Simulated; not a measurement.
A series of runs on MoS2 (P6_3/mmc).

The database entry behind the starting cell differs from later determinations by our own check (about 0.3 % long), so it need not match the best structure at ambient conditions.

```xyz
6
Lattice="3.1690 0.0000 0.0000 -1.5845 2.7444 0.0000 0.0000 0.0000 12.3240" Properties=species:S:1:pos:R:3 pbc="T T T"
Mo    0.0000    1.8296    3.0810
Mo    1.5845    0.9148    9.2430
S     0.0000    1.8296    7.6779
S     1.5845    0.9148    1.5159
S     0.0000    1.8296   10.8081
S     1.5845    0.9148    4.6461
```

The cell and positions come from the Crystallography Open Database and are kept as given unless a step says otherwise.

G0W0 on PBE, 9×9×2 mesh, hard PAW files, bands and screening cutoff raised together. Program: an electronic-structure code.

| run | 1000 / bands | G0W0 gap (eV) |
| --- | --- | --- |
| 1828 bands, 380 eV | 0.547 | 1.360 |
| 663 bands, 190 eV | 1.508 | 1.339 |
| 306 bands, 110 eV | 3.268 | 1.301 |

Q: Fit the values against 1000 / bands by a straight line and predict the withheld run, 1105 bands, 270 eV (1000 / bands = 0.905). How good is the prediction?

Least squares: the means are x = 1.774 and y = 1.333 eV; Σ(x − x̄)(y − ȳ) = -0.08221 and Σ(x − x̄)² = 3.808, so the slope is -0.02159.

G0W0: 1.371 −0.0216 x eV, with an r.m.s. residual of 0.000 eV. It predicts 1.352 eV; the run gave 1.352 eV, a miss of +0.000 eV, 0 % of the range of the series. The prediction is good.

The intercept estimates the gap at the basis limit on this mesh; the two highest rungs alone give 1.371 eV.

Limits: not at the basis limit; no spin-orbit coupling.

Measured cost of this study's runs, whether or not they are used above (G0W0, PBE, MoS2, 6 atoms, k-mesh 9×9×2, cutoff 510 eV, contour deformation), all on 1 × NVIDIA H100 80GB HBM3 (shared by up to 3 runs) with 4 threads of AMD EPYC 7R13 (Zen 3), shared host:

| empty bands | screening cutoff | wall time |
| --- | --- | --- |
| 280 | 110 eV | 38 s |
| 637 | 190 eV | 1.8 min |
| 1079 | 270 eV | 4.7 min |
| 1802 | 380 eV | 13 min |

[Paths, hosts, dates, memory and timing lines, banners, echoed tables and standing remarks are left out of the program output.]

[Logs are printed without paths, hosts, clocks, repeated set-up lines and the standing remarks that a program may print on its own settings, such as how far it seeks lower states.]

[Runs of the session that timed out or met a known fault of the program may be left out.]

[Cells called generated may have been cut or substituted from an entry of the Crystallography Open Database or the Materials Project.]

[Hosts, paths, dates, database ids (printed as entryN), source tags and the programs' standing remarks are cut or masked in the printed files.]
